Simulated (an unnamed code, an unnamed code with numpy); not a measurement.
# TiO2: band edges, effective masses and transport, part 3 of 4

Aim: where do the bands of TiO2 have their extrema, how heavy are electrons and holes, and what Seebeck coefficient follows?

unnamed code; DFT PBEsol, scalar-relativistic, plane waves, PAW; PAW set soft_1.

So far, gap on the ground-state mesh (eV): step 2 (a first look on a coarse mesh) 1.40; step 3 (relaxing cell and atoms) 1.44; step 4 (relaxing cell and atoms, k-mesh 6×6×6, smearing width 0.02 eV) 1.45. The relaxed cell has a = 4.844 Å (conventional setting).

### 7. Curvature at the band edges

The curvature is taken from levels at small steps around each extremum, in 13 directions and at two step lengths.

Contents of input.yaml:

```yaml
crystal:
  lattice:
    - [4.8441480434, 0.0, 0.0]
    - [0.0, 4.8441480434, 0.0]
    - [0.0, 0.0, 4.8441480434]
  atoms:
    - { symbol: Ti, position: [0.5, 0.5, 0.0] }
    - { symbol: Ti, position: [0.5, 0.0, 0.5] }
    - { symbol: Ti, position: [0.0, 0.5, 0.5] }
    - { symbol: Ti, position: [0.0, 0.0, 0.0] }
    - { symbol: O, position: [0.1591616911, 0.8408383089, 0.3408383089] }
    - { symbol: O, position: [0.8408383089, 0.3408383089, 0.1591616911] }
    - { symbol: O, position: [0.3408383089, 0.1591616911, 0.8408383089] }
    - { symbol: O, position: [0.6591616911, 0.6591616911, 0.6591616911] }
    - { symbol: O, position: [0.8408383089, 0.1591616911, 0.6591616911] }
    - { symbol: O, position: [0.1591616911, 0.6591616911, 0.8408383089] }
    - { symbol: O, position: [0.6591616911, 0.8408383089, 0.1591616911] }
    - { symbol: O, position: [0.3408383089, 0.3408383089, 0.3408383089] }
kpoints:
  mp_grid: { grid: [6, 6, 6] }
hamiltonian:
  xc: pbesol
  pseudopotentials: { kind: paw, paw: { folder: soft_1 }, xc_functional: pbe }
scf:
  occupations: { method: gaussian, width: 0.01 }
  n_extra_bands: 18
output:
  eigenvalues: true
  eigenstates:
    kpoints:
      - [-0.5, -0.5, -0.5]
      - [-0.493832239, -0.5, -0.5]
      - [-0.5, -0.493832239, -0.5]
      - [-0.5, -0.5, -0.493832239]
      - [-0.495638734, -0.495638734, -0.5]
      - [-0.495638734, -0.504361266, -0.5]
      - [-0.495638734, -0.5, -0.495638734]
      - [-0.495638734, -0.5, -0.504361266]
      [... 151 more points cut here ...]
basis:
  ecutwfc: 600.0
checkpoint:
  read: start.run
  write: ck
  compress: false
  write_wavefunctions: false
  write_every: 100000
```

Command:

```console
dft run input.yaml --threads 8 --pin off --max-ram 16384MiB --backend cpu --events-out ev --progress --plain --runs-dir out
```

Numbers of over 12 decimals in the logs are rounded to 6 here.

What it wrote:

```text
[...]
Crystal: 12 atoms, lattice volume = 113.672 Å³
Basis set: ecut = 600 eV, 3791 PW (Γ)
Bands: 66, of which v1, the nominal top of the filled ones, is band 48 counted from 1 (47 counted from 0)
Symmetry: 24 space group operations
[...]
k-points: 24 of 216
[...]
SCF iter   6: F=-14396.902079 eV  HF=-14396.902079 eV  |F-HF|=3.64e-12  |Δ(HF+E_count)|=    0.00e0  Δρ=8.45e-9  dr2=7.43e-14  ethr=1.00e-12  ⟨swp⟩=1.0  Hψ=3264  notcnv=0
SCF 1 converged in 6 iterations: F = -14396.902079 eV  dr2 = 7.43e-14
[...]
SCF converged after 6 iterations
Free energy (F): -14396.902079 eV
[...]
Internal energy: -14396.902079 eV  (E = F + TS)
E sigma→0 (E₀):  -14396.902079 eV
Fermi energy:    11.525000 eV
[...]
--- Band table (eV; the first three rows and the last of 24) ---
  k-point 0: bands = [... 44 lower, 10.2144, 10.8022, 10.8022, 10.8022, 12.5776, 12.5776, 12.5776, 12.8545, ... 14 higher]
  k-point 1: bands = [... 44 lower, 10.0070, 10.6050, 10.6881, 10.6921, 12.7322, 12.7461, 12.7494, 12.9060, ... 14 higher]
  k-point 2: bands = [... 44 lower, 9.6721, 10.4141, 10.5106, 10.6169, 12.9891, 12.9947, 13.0046, 13.0330, ... 14 higher]
  k-point 23: bands = [... 44 lower, 9.4496, 9.4496, 9.4496, 9.4496, 12.2478, 12.2478, 12.2478, 12.2478, ... 14 higher]
```

It took 11 s on 8 threads of Arm Neoverse V2, shared host; peak memory 1.4 GiB; 84 s of CPU time.

Numbers from this step:

```
gap                             : 1.446 eV
least direct gap at the extrema : 1.775 eV
```

Principal masses from central differences at 0.008 and 0.03 1/Å; none where several bands meet, where no mass tensor could be fitted or where the gap at the point is too small for a parabola. Band extrema:

```
      band  point    k1    k2    k3  valleys in the zone  degeneracy  E - E_VBM (eV)  direct gap there (eV)  m1 (m_e)  m2 (m_e)  m3 (m_e)  DOS mass of one valley (m_e)  conductivity mass (m_e)  non-parabolicity (1/eV)
conduction      R  -0.5  -0.5  -0.5                    1           4           1.446                  2.798         -         -         -                             -                        -                        -
conduction      Γ     0     0     0                    1           3           1.775                  1.775         -         -         -                             -                        -                        -
   valence      Γ     0     0     0                    1           3               0                  1.775         -         -         -                             -                        -                        -
```

Cartesian directions of the cell. Directional masses, by row:

```
      band  point  branch from the edge  offset from the edge (eV)  m along 100 (m_e)  m along 010 (m_e)  m along 001 (m_e)  m along 110 (m_e)  m along 101 (m_e)  m along 011 (m_e)  m along 111 (m_e)
conduction      R                     1                          0              0.754              0.754              0.754               1.29               1.29               1.29               1.45
conduction      R                     2                          0              0.754              0.754              0.754               1.29               1.29               1.29               1.45
conduction      R                     3                          0              0.754              0.754              0.754              0.531              0.531              0.531              0.508
conduction      Γ                     1                          0               1.02               1.02               1.02               3.77               3.77               3.77               1.75
conduction      Γ                     2                          0              0.909              0.909              0.909              0.847              0.847              0.847               1.75
conduction      Γ                     3                          0              0.788              0.788              0.788              0.524              0.524              0.524              0.451
   valence      Γ                     1                          0               1.42               1.42               1.42               1.39               1.39               1.39              0.807
   valence      Γ                     2                          0               1.36               1.36               1.36              0.633              0.633              0.633              0.707
   valence      Γ                     3                          0              0.379              0.379              0.379              0.565              0.565              0.565              0.707
```

The band alignment (eV, zero at the valence-band maximum):

```
              energy (eV)
conduction R         1.45
conduction R         1.45
conduction R         1.45
conduction Γ         1.77
conduction Γ         1.77
conduction Γ         1.77
   valence Γ         0.00
   valence Γ         0.00
   valence Γ         0.00
```

The refined gap is 1.446 eV, within a few meV of the value on the ground-state mesh. The valence top is threefold here, which spin–orbit coupling would split.

### 8. Transport from the interpolated bands

The bands are interpolated by star functions and summed on a fine mesh. With rigid bands and one relaxation time τ, the Seebeck coefficient is free of τ and the conductivities scale with it.

This step: DFT PBEsol, scalar-relativistic, plane waves, PAW; PAW set soft_1 (unnamed code with numpy post-processing).

Numbers from this step:

- hole density-of-states mass at 300 K: 2.15 m_e, all valleys
- electron density-of-states mass at 300 K: 2.23 m_e, all valleys; rough where light
- gap used: 1.446 eV

[end of part 3 of 4]

[Launcher and loader lines and one remark on files are left out of these logs.]

[Logs are printed without paths, hosts, clocks, repeated set-up lines and the standing remarks that a program may print on its own settings, such as how far it seeks lower states.]

[Hosts, paths, dates, database ids (printed as entryN), source tags and the programs' standing remarks are cut or masked in the printed files.]
